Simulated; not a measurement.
# SrO (Fm-3m): V_Sr-H2, q = 0

How does the lattice of SrO (Fm-3m) respond to V_Sr-H2 at charge 0, and which states lie at the filling edge? The model is a cell of 54 host atoms with 1 Sr taken out and 2 H put in.

Main program and level: unnamed code; plane-wave PAW DFT, r2SCAN; relaxation and single points of a defect supercell.

## Step 1: Set-up

The cell holds 55 atoms: 26 Sr, 27 O and 2 H. Cell: a = 10.947 Å, b = 10.947 Å, c = 10.947 Å, α = 60.0°, β = 60.0°, γ = 60.0°. It derives from SrO (space group Fm-3m). Nearest the centre at fractional (0.500, 0.500, 0.500): H55 at 1.58 Å, H54 at 1.58 Å, O29 at 2.58 Å, O47 at 2.58 Å, O35 at 2.58 Å, O33 at 2.58 Å, O51 at 2.58 Å, O45 at 2.58 Å.

Screening for the image-charge correction: ε∞ = 3.86, ε0 = 21.43, computed on the host (DFPT, PBEsol, on the r2SCAN cell), and a cell off the functional's own equilibrium shifts the ionic part.

The cell's shortest repeat is 10.9 Å.

## Step 2: Relaxation, r2SCAN

Each atom starts 0.05 Å or so off its site in a random direction: a symmetric start keeps its symmetry, and would miss off-centre moves and Jahn–Teller distortions. Forces are taken at one point at (¼, ¼, ¼).

The input, q0.relax/input.yaml:

```yaml
crystal:
  lattice:
    - [0.0, 7.74040792, 7.74040792]
    - [7.74040792, 0.0, 7.74040792]
    - [7.74040792, 7.74040792, 0.0]
  atoms:
    - { symbol: Sr, position: [0.16666667, 0.16666667, 0.16666667] }
    - { symbol: O, position: [0.0, 0.0, 0.0] }
    - { symbol: Sr, position: [0.16666667, 0.16666667, 0.5] }
    - { symbol: O, position: [0.0, 0.0, 0.33333333] }
    - { symbol: Sr, position: [0.16666667, 0.16666667, 0.83333333] }
    - { symbol: O, position: [0.0, 0.0, 0.66666667] }
    - { symbol: Sr, position: [0.16666667, 0.5, 0.16666667] }
    - { symbol: O, position: [0.0, 0.33333333, 0.0] }
    - { symbol: Sr, position: [0.16666667, 0.5, 0.5] }
    - { symbol: O, position: [0.0, 0.33333333, 0.33333333] }
    - { symbol: Sr, position: [0.16666667, 0.5, 0.83333333] }
    - { symbol: O, position: [0.0, 0.33333333, 0.66666667] }
    - { symbol: Sr, position: [0.16666667, 0.83333333, 0.16666667] }
    - { symbol: O, position: [0.0, 0.66666667, 0.0] }
    - { symbol: Sr, position: [0.16666667, 0.83333333, 0.5] }
    - { symbol: O, position: [0.0, 0.66666667, 0.33333333] }
    - { symbol: Sr, position: [0.16666667, 0.83333333, 0.83333333] }
    - { symbol: O, position: [0.0, 0.66666667, 0.66666667] }
    - { symbol: Sr, position: [0.5, 0.16666667, 0.16666667] }
    - { symbol: O, position: [0.33333333, 0.0, 0.0] }
    - { symbol: Sr, position: [0.5, 0.16666667, 0.5] }
    - { symbol: O, position: [0.33333333, 0.0, 0.33333333] }
    - { symbol: Sr, position: [0.5, 0.16666667, 0.83333333] }
    - { symbol: O, position: [0.33333333, 0.0, 0.66666667] }
    - { symbol: Sr, position: [0.5, 0.5, 0.16666667] }
    - { symbol: O, position: [0.33333333, 0.33333333, 0.0] }
    - { symbol: O, position: [0.33333333, 0.33333333, 0.33333333] }
    - { symbol: Sr, position: [0.5, 0.5, 0.83333333] }
    - { symbol: O, position: [0.33333333, 0.33333333, 0.66666667] }
    - { symbol: Sr, position: [0.5, 0.83333333, 0.16666667] }
    - { symbol: O, position: [0.33333333, 0.66666667, 0.0] }
    - { symbol: Sr, position: [0.5, 0.83333333, 0.5] }
    - { symbol: O, position: [0.33333333, 0.66666667, 0.33333333] }
    - { symbol: Sr, position: [0.5, 0.83333333, 0.83333333] }
    - { symbol: O, position: [0.33333333, 0.66666667, 0.66666667] }
    - { symbol: Sr, position: [0.83333333, 0.16666667, 0.16666667] }
    - { symbol: O, position: [0.66666667, 0.0, 0.0] }
    - { symbol: Sr, position: [0.83333333, 0.16666667, 0.5] }
    - { symbol: O, position: [0.66666667, 0.0, 0.33333333] }
    - { symbol: Sr, position: [0.83333333, 0.16666667, 0.83333333] }
    - { symbol: O, position: [0.66666667, 0.0, 0.66666667] }
    - { symbol: Sr, position: [0.83333333, 0.5, 0.16666667] }
    - { symbol: O, position: [0.66666667, 0.33333333, 0.0] }
    - { symbol: Sr, position: [0.83333333, 0.5, 0.5] }
    - { symbol: O, position: [0.66666667, 0.33333333, 0.33333333] }
    - { symbol: Sr, position: [0.83333333, 0.5, 0.83333333] }
    - { symbol: O, position: [0.66666667, 0.33333333, 0.66666667] }
    - { symbol: Sr, position: [0.83333333, 0.83333333, 0.16666667] }
    - { symbol: O, position: [0.66666667, 0.66666667, 0.0] }
    - { symbol: Sr, position: [0.83333333, 0.83333333, 0.5] }
    - { symbol: O, position: [0.66666667, 0.66666667, 0.33333333] }
    - { symbol: Sr, position: [0.83333333, 0.83333333, 0.83333333] }
    - { symbol: O, position: [0.66666667, 0.66666667, 0.66666667] }
    - { symbol: H, position: [0.602162, 0.397838, 0.602162] }
    - { symbol: H, position: [0.602162, 0.602162, 0.397838] }
  host:
    repeats: [3, 3, 3]
    atoms:
      - { symbol: Sr, position: [0.5, 0.5, 0.5] }
      - { symbol: O, position: [0.0, 0.0, 0.0] }
basis:
  ecutwfc: 500
  xc_grid: 2
hamiltonian:
  xc: r2scan
  pseudopotentials: { kind: paw, paw: { folder: soft_1 } }
kpoints:
  mp_grid: { grid: [1, 1, 1], shift: [0.25, 0.25, 0.25] }
scf:
  occupations: { method: fixed }
  max_iter: 80
output:
  forces: true
  charged_corrections:
    epsilon: 3.86
    static_epsilon: 21.43
    defect_position: [0.5, 0.5, 0.5]
relax:
  f_tol: 0.02
  max_steps: 80
  random_displacement: { amplitude: 0.05, seed: 9726 }
checkpoint:
  write: "../q0.relax.run"
  compress: false
  write_wavefunctions: true
  write_every: 100000
```

On the command line:

```console
$ dft run input.yaml --threads 4 --pin off --max-ram 15073MiB --backend cpu --events-out ev --progress --plain --runs-dir out
```

Numbers of over 12 decimals in the logs are rounded to 6 here.

The program printed:

```text
[... repeated set-up lines and file paths are left out, and long positions are rounded to six places ...]
Engine: dft, aarch64-unknown-linux-gnu
Pseudopotentials: kind: paw
Pseudopotential: Sr, paw, valence charge 10, recommended cutoff 500 eV (meta_gga), soft_1/Sr.paw
Pseudopotential: O, paw, valence charge 6, recommended cutoff 500 eV (meta_gga), soft_1/O.paw
Pseudopotential: H, paw, valence charge 1, recommended cutoff 500 eV (meta_gga), soft_1/H.paw
Functional definition: r2SCAN
  parameter k0 = 0.174
  parameter k1 = 0.065
  parameter a1 = 4.9479
  exchange = r2scan_x(k0 = k0, k1 = k1, a1 = a1)
  correlation = r2scan_c
Crystal: 55 atoms, lattice volume = 927.516 Å³
Basis set: ecut = 500 eV, 23505 PW (Γ), exchange–correlation on 160×160×160 points (8 copies of the dense FFT grid, shifted against one another)
Bands: 267, of which v1, the nominal top of the filled ones, is band 212 counted from 1 (211 counted from 0)
Symmetry: 1 space group operations
k-points: 1
Non-local potential: Sr, projectors of the file, l = 0: 3, l = 1: 2, l = 2: 2
Non-local potential: O, projectors of the file, l = 0: 2, l = 1: 2, l = 2: 1
Non-local potential: H, projectors of the file, l = 0: 2, l = 1: 1
PAW form: soft (Blöchl's): semilocal exchange-correlation on the pseudo side does not see the compensation charge
PAW frozen core: Sr, regenerated for the run's functional (the file was generated under x = pbe(κ = 0.804, μ = 0.219515), c = pbe(β = 0.066725))
PAW frozen core: O, regenerated for the run's functional (the file was generated under x = pbe(κ = 0.804, μ = 0.219515), c = pbe(β = 0.066725))
PAW one-centre angular grid: Sr, 302 points (default); XC on 160 Gauss nodes
PAW one-centre angular grid: O, 302 points (default); XC on 160 Gauss nodes
PAW one-centre angular grid: H, 302 points (default); XC on 160 Gauss nodes
Initial density: superposition of atomic densities (chi_scale 0.1, normalization cell, long waves kept (reshape's long-wave potential 0.28 eV rms))
Initial wavefunctions: pseudopotential atomic-orbital guess
Functional: x = r2scan, c = r2scan; τ floored in thin density (d = 2e-4 eV/Å³)
SCF iter   1: F=—  HF=-107906.508319 eV  |F-HF|=—  |Δ(HF+E_count)|=         —  Δρ=7.33e-2  dr2=5.04e1  dr2_τ=1.95e0  ethr=3.10e-3  ⟨swp⟩=17.0  Hψ=1944  notcnv=0  defer=55
preconditioner: auto → Resta (q_TF=auto, 2.395 Å⁻¹)  ε∞=3.1  [insulator: Δε(μ)=1.722 eV  Ē_g=16.175 eV  n_scr=180 (ndim 8)  ℏωp=23.5 eV  f_vac=0.000  ε∞_Penn≈3.1]
SCF iter   2: F=—  HF=-107902.902368 eV  |F-HF|=—  |Δ(HF+E_count)|=    3.61e0  Δρ=3.17e-2  dr2=1.32e1  dr2_τ=1.40e0  ethr=3.10e-3  ⟨swp⟩=4.0  Hψ=559  notcnv=0  defer=53
SCF iter   3: F=—  HF=-107901.979452 eV  |F-HF|=—  |Δ(HF+E_count)|=   9.23e-1  Δρ=1.71e-2  dr2=3.34e0  dr2_τ=2.09e-1  ethr=3.10e-3  ⟨swp⟩=4.0  Hψ=377  notcnv=0  defer=53
SCF iter   4: F=—  HF=-107902.496005 eV  |F-HF|=—  |Δ(HF+E_count)|=   5.17e-1  Δρ=9.90e-3  dr2=1.06e0  dr2_τ=5.94e-2  ethr=7.87e-4  ⟨swp⟩=5.0  Hψ=482  notcnv=0  defer=53
SCF iter   5: F=—  HF=-107902.420816 eV  |F-HF|=—  |Δ(HF+E_count)|=   7.52e-2  Δρ=3.09e-3  dr2=1.20e-1  dr2_τ=1.17e-2  ethr=2.50e-4  ⟨swp⟩=6.0  Hψ=395  notcnv=0  defer=55
SCF iter   6: F=—  HF=-107902.415045 eV  |F-HF|=—  |Δ(HF+E_count)|=   5.77e-3  Δρ=7.84e-4  dr2=7.29e-3  dr2_τ=3.58e-4  ethr=2.82e-5  ⟨swp⟩=5.0  Hψ=479  notcnv=0  defer=55
SCF iter   7: F=—  HF=-107902.418445 eV  |F-HF|=—  |Δ(HF+E_count)|=   3.40e-3  Δρ=4.05e-4  dr2=1.21e-3  dr2_τ=1.56e-4  ethr=1.72e-6  ⟨swp⟩=3.0  Hψ=536  notcnv=0  defer=53
SCF iter   8: F=—  HF=-107902.418429 eV  |F-HF|=—  |Δ(HF+E_count)|=   1.56e-5  Δρ=1.31e-4  dr2=1.58e-4  dr2_τ=1.29e-5  ethr=2.86e-7  ⟨swp⟩=3.0  Hψ=483  notcnv=0  defer=53
SCF iter   9: F=—  HF=-107902.418421 eV  |F-HF|=—  |Δ(HF+E_count)|=   8.33e-6  Δρ=5.27e-5  dr2=2.36e-5  dr2_τ=2.42e-6  ethr=3.73e-8  ⟨swp⟩=3.0  Hψ=483  notcnv=0  defer=53
SCF iter  10: F=-107902.418418 eV  HF=-107902.418420 eV  |F-HF|=1.53e-6  |Δ(HF+E_count)|=   7.53e-7  Δρ=2.33e-5  dr2=4.19e-6  dr2_τ=4.72e-7  ethr=2.36e-9  ⟨swp⟩=6.0  Hψ=970  notcnv=0
SCF 1 converged in 10 iterations: F = -107902.418418 eV  dr2 = 4.19e-6
  greatest PAW one-centre occupation: 0.989 electrons in one spin orbital (limit 2), on the Sr atom at site 27 (counted from 0), in its partial waves of l = 0
relax step   1: F+E_penalty+E_count = -107902.41841840 eV  Δ(F+E_penalty+E_count) = +0.000e0 eV  max|allowed force component| = 1.444e0 eV/Å  Δτ_max = 0.0000 Å  (10 SCF iters, dr2 threshold 1.00e-5 eV, accepted)
[... the SCF cycles and remarks between the steps are left out from here to the last step ...]
relax step   2: F+E_penalty+E_count = -107903.85102335 eV  Δ(F+E_penalty+E_count) = -1.433e0 eV  max|allowed force component| = 7.917e-1 eV/Å  Δτ_max = 0.1949 Å  (7 SCF iters, dr2 threshold 1.00e-4 eV, accepted)
relax step   3: F+E_penalty+E_count = -107904.13838784 eV  Δ(F+E_penalty+E_count) = -2.874e-1 eV  max|allowed force component| = 4.942e-1 eV/Å  Δτ_max = 0.0872 Å  (6 SCF iters, dr2 threshold 3.92e-5 eV, accepted)
relax step   4: F+E_penalty+E_count = -107904.17552294 eV  Δ(F+E_penalty+E_count) = -3.714e-2 eV  max|allowed force component| = 4.054e-1 eV/Å  Δτ_max = 0.0441 Å  (4 SCF iters, dr2 threshold 7.34e-5 eV, accepted)
relax step   5: F+E_penalty+E_count = -107904.22834328 eV  Δ(F+E_penalty+E_count) = -5.282e-2 eV  max|allowed force component| = 3.007e-2 eV/Å  Δτ_max = 0.0531 Å  (6 SCF iters, dr2 threshold 6.40e-5 eV, accepted)
relax step   6: F+E_penalty+E_count = -107904.22834524 eV  Δ(F+E_penalty+E_count) = -1.964e-6 eV  max|allowed force component| = 3.004e-2 eV/Å  Δτ_max = 0.0000 Å  (4 SCF iters, accepted)
SCF iter   1: F=—  HF=-107904.225757 eV  |F-HF|=—  |Δ(HF+E_count)|=         —  Δρ=4.17e-4  dr2=9.32e-4  dr2_τ=1.31e-2  ethr=2.15e-6  ⟨swp⟩=6.0  Hψ=630  notcnv=0  defer=53
SCF iter   2: F=—  HF=-107904.227700 eV  |F-HF|=—  |Δ(HF+E_count)|=   1.94e-3  Δρ=2.04e-4  dr2=2.25e-4  dr2_τ=2.43e-5  ethr=2.20e-7  ⟨swp⟩=3.0  Hψ=498  notcnv=0  defer=53
SCF iter   3: F=—  HF=-107904.227647 eV  |F-HF|=—  |Δ(HF+E_count)|=   5.27e-5  Δρ=8.85e-5  dr2=5.71e-5  dr2_τ=8.16e-6  ethr=5.30e-8  ⟨swp⟩=3.0  Hψ=406  notcnv=0  defer=52
SCF iter   4: F=—  HF=-107904.229404 eV  |F-HF|=—  |Δ(HF+E_count)|=   1.76e-3  Δρ=2.24e-5  dr2=3.78e-6  dr2_τ=5.24e-7  ethr=1.35e-8  ⟨swp⟩=2.0  Hψ=402  notcnv=0  defer=51
SCF iter   5: F=—  HF=-107904.229406 eV  |F-HF|=—  |Δ(HF+E_count)|=   2.35e-6  Δρ=7.00e-6  dr2=4.11e-7  dr2_τ=4.60e-8  ethr=8.93e-10  ⟨swp⟩=2.0  Hψ=405  notcnv=0  defer=51
SCF iter   6: F=-107904.229407 eV  HF=-107904.229407 eV  |F-HF|=1.72e-8  |Δ(HF+E_count)|=   1.96e-7  Δρ=2.73e-6  dr2=5.39e-8  dr2_τ=5.94e-9  ethr=2.36e-11  ⟨swp⟩=6.0  Hψ=994  notcnv=0
SCF 7 converged in 6 iterations: F = -107904.229407 eV  dr2 = 5.39e-8
relax step   7: F+E_penalty+E_count = -107904.22940664 eV  Δ(F+E_penalty+E_count) = -1.061e-3 eV  max|allowed force component| = 1.003e-2 eV/Å  Δτ_max = 0.0065 Å  (6 SCF iters, accepted)
NSCF: frozen V_eff on 1 k-points
the band table was solved once a step of the walk had ended and its energy, with any forces and stress, was formed, with the checks that follow a solve (1448 applications of the Hamiltonian). They found nothing against the state; [...]
iter 1 solved again at ethr=1.27e-11 eV; its pass at ethr=3.10e-3 eV (dr2=5.38e-8 eV) is discarded
SCF iter   1: F=—  HF=-107904.229407 eV  |F-HF|=—  |Δ(HF+E_count)|=         —  Δρ=2.72e-6  dr2=5.37e-8  dr2_τ=5.92e-9  ethr=1.27e-11  ⟨swp⟩=1.0  Hψ=745  notcnv=0
SCF iter   2: F=-107904.229407 eV  HF=-107904.229407 eV  |F-HF|=3.19e-9  |Δ(HF+E_count)|=   1.18e-9  Δρ=1.16e-6  dr2=1.08e-8  dr2_τ=1.57e-9  ethr=1.27e-11  ⟨swp⟩=5.0  Hψ=756  notcnv=0
SCF 8 converged in 2 iterations: F = -107904.229407 eV  dr2 = 1.08e-8
NSCF: frozen V_eff on 1 k-points
the band table was solved once a step of the walk had ended and its energy, with any forces and stress, was formed, with the checks that follow a solve (954 applications of the Hamiltonian). They found nothing against the state; [...]
SCF converged after 2 iterations
Free energy (F): -107904.229407 eV
Harris-Foulkes:  -107904.229407 eV  (|F-HF|=3.19e-9)
Internal energy: -107904.229407 eV  (E = F + TS)
E sigma→0 (E₀):  -107904.229407 eV
Fermi energy:    7.265039 eV
--- Per-component energies (eV) ---
  E_band       = -2010.464017
  E_kinetic    = 10745.103953
  E_local      = -24342.415968  (includes V_loc(G=0)·N_el)
  E_nonlocal   = 7444.654255
  E_hartree    = 6679.575567
  E_xc         = -6278.836252
  E_vxc        = -7299.987423  (∫ρ·V_xc dr)
  E_paw        = -74950.793315  (= ΣΔE_a)
  E_vpaw       = -2337.359842  (= ΣTr[D̂ρ^β])
  E_aug_tail   = 0.007178  (compensation charges beyond the density's cutoff)
  E_vtau       = 420.383517  (kinetic-family band-sum trace: ∫τ·v_τ [+ j·A + Jᵃ·Aᵃ] dr)
  E_ewald      = -27196.865473
  E_core_change = -4.659352  (= ΣΔE_core)
  E_smearing   = -0.000000  (= −TS)
  E_closure    = 0.000000  (closes the sum)
  Σ components = -107904.229407   (vs F -107904.229407, Δ=0.00e0)
--- Forces (eV/Å), atoms counted from 1 ---
  atom   1  Sr     0.00083625    -0.00051572     0.00035205
  atom   2  O     -0.00185462     0.00076439     0.00067104
  [... 6 atoms left out ...]
  atom   9  Sr     0.00009191    -0.00062126    -0.00008121
  [... 5 atoms left out ...]
  atom  15  Sr     0.00160476     0.00022278     0.00049511
  [... 13 atoms left out ...]
  atom  29  O     -0.00187539    -0.00001974    -0.00137241
  [... 3 atoms left out ...]
  atom  33  O     -0.00124918    -0.00129186     0.00018951
  [... 1 atom left out ...]
  atom  35  O     -0.00117092     0.00128074     0.00148293
  [... 9 atoms left out ...]
  atom  45  O      0.00088382    -0.00065402    -0.00041349
  [... 1 atom left out ...]
  atom  47  O     -0.00001952    -0.00799112    -0.00071541
  [... 3 atoms left out ...]
  atom  51  O      0.00038582    -0.00120521    -0.00797837
  [... 2 atoms left out ...]
  atom  54  H     -0.00061045     0.00927502    -0.00215677
  atom  55  H      0.00061081    -0.00246093     0.00983101
  max |Σ_I F_I| component: 9.80e-3 eV/Å
--- Band table (eV) ---
  k-point 0: bands = ["-26.3576", "-26.3005", "-26.2764", "-26.2174", [... 259 left out ...] "15.2485", "15.3110", "15.3139", "15.5788"]
--- Relaxed structure (7 steps of the walk, 7 accepted, 0 SCFs on fresh bases) ---
  F+E_penalty+E_count = -107904.22940664 eV   max|allowed force component| = 1.003e-2 eV/Å
  atoms:
    - { symbol: Sr, position: [0.167197, 0.166310, 0.166210] }
    - { symbol: O, position: [-0.008604, -0.000293, -0.000400] }
    [... 6 atoms left out ...]
    - { symbol: Sr, position: [0.180819, 0.499725, 0.499622] }
    [... 5 atoms left out ...]
    - { symbol: Sr, position: [0.178280, 0.824260, 0.498857] }
    [... 13 atoms left out ...]
    - { symbol: O, position: [0.323469, 0.318135, 0.681161] }
    [... 3 atoms left out ...]
    - { symbol: O, position: [0.323478, 0.681258, 0.318008] }
    [... 1 atom left out ...]
    - { symbol: O, position: [0.326506, 0.677898, 0.677789] }
    [... 9 atoms left out ...]
    - { symbol: O, position: [0.682833, 0.321539, 0.321419] }
    [... 1 atom left out ...]
    - { symbol: O, position: [0.665392, 0.336067, 0.663288] }
    [... 3 atoms left out ...]
    - { symbol: O, position: [0.665421, 0.663339, 0.335951] }
    [... 2 atoms left out ...]
    - { symbol: H, position: [0.597415, 0.392837, 0.606509] }
    - { symbol: H, position: [0.597531, 0.606471, 0.392651] }
```

Elapsed: 2.6 min, on 4 threads of Arm Neoverse V1, shared host; peak memory 2.2 GiB; 10 min of CPU time.

Step by step:

| step | energy less that of the first step (eV) | largest force component (eV/Å) |
| --- | --- | --- |
| 1 | 0.0000 | 1.4435 |
| 2 | -1.4326 | 0.7917 |
| 3 | -1.7200 | 0.4942 |
| 4 | -1.7571 | 0.4054 |
| 5 | -1.8099 | 0.0301 |
| 6 | -1.8099 | 0.0300 |
| 7 | -1.8110 | 0.0100 |

The atoms that moved most (Å, from the sites as typed, ahead of the random displacement, the mean shift of all atoms taken out):

| atom | dx | dy | dz | length |
| --- | --- | --- | --- | --- |
| O33 | 0.000 | -0.195 | 0.036 | 0.198 |
| O29 | 0.000 | 0.036 | -0.195 | 0.198 |
| O35 | 0.178 | 0.034 | 0.033 | 0.184 |
| O45 | -0.178 | 0.033 | 0.033 | 0.184 |
| Sr9 | 0.000 | 0.107 | 0.107 | 0.151 |
| Sr44 | 0.000 | 0.093 | 0.093 | 0.132 |
| Sr25 | 0.074 | 0.082 | 0.019 | 0.112 |
| Sr21 | 0.074 | 0.019 | 0.081 | 0.112 |

The largest force component ends at 0.0100 eV/Å, within the tolerance of 0.02 eV/Å. The energy fell by 1.81 eV, counted from the randomly displaced start.

The atoms nearest to the centre after the run:

| atom | distance (Å) |
| --- | --- |
| H54 | 1.580 |
| H55 | 1.581 |
| O47 | 2.544 |
| O51 | 2.545 |
| O35 | 2.754 |
| O45 | 2.764 |
| O29 | 2.774 |
| O33 | 2.775 |

Neighbours of the added atoms: H54: O47 0.97, H55 2.34, Sr23 2.75 Å; H55: O51 0.97, H54 2.34, Sr30 2.75 Å.

(Continued in part 2 of 2.)

[Logs are printed without paths, hosts, clocks, repeated set-up lines and the standing remarks that a program may print on its own settings, such as how far it seeks lower states.]

[Hosts, paths, dates, database ids (printed as entryN), source tags and the programs' standing remarks are cut or masked in the printed files.]

[A defect's name tells the site on which it was built; relaxed atoms can leave that site.]

[For some hosts the program warned that the k-mesh of the response run may be too coarse for force constants and the static dielectric constant; such warnings are not shown here.]
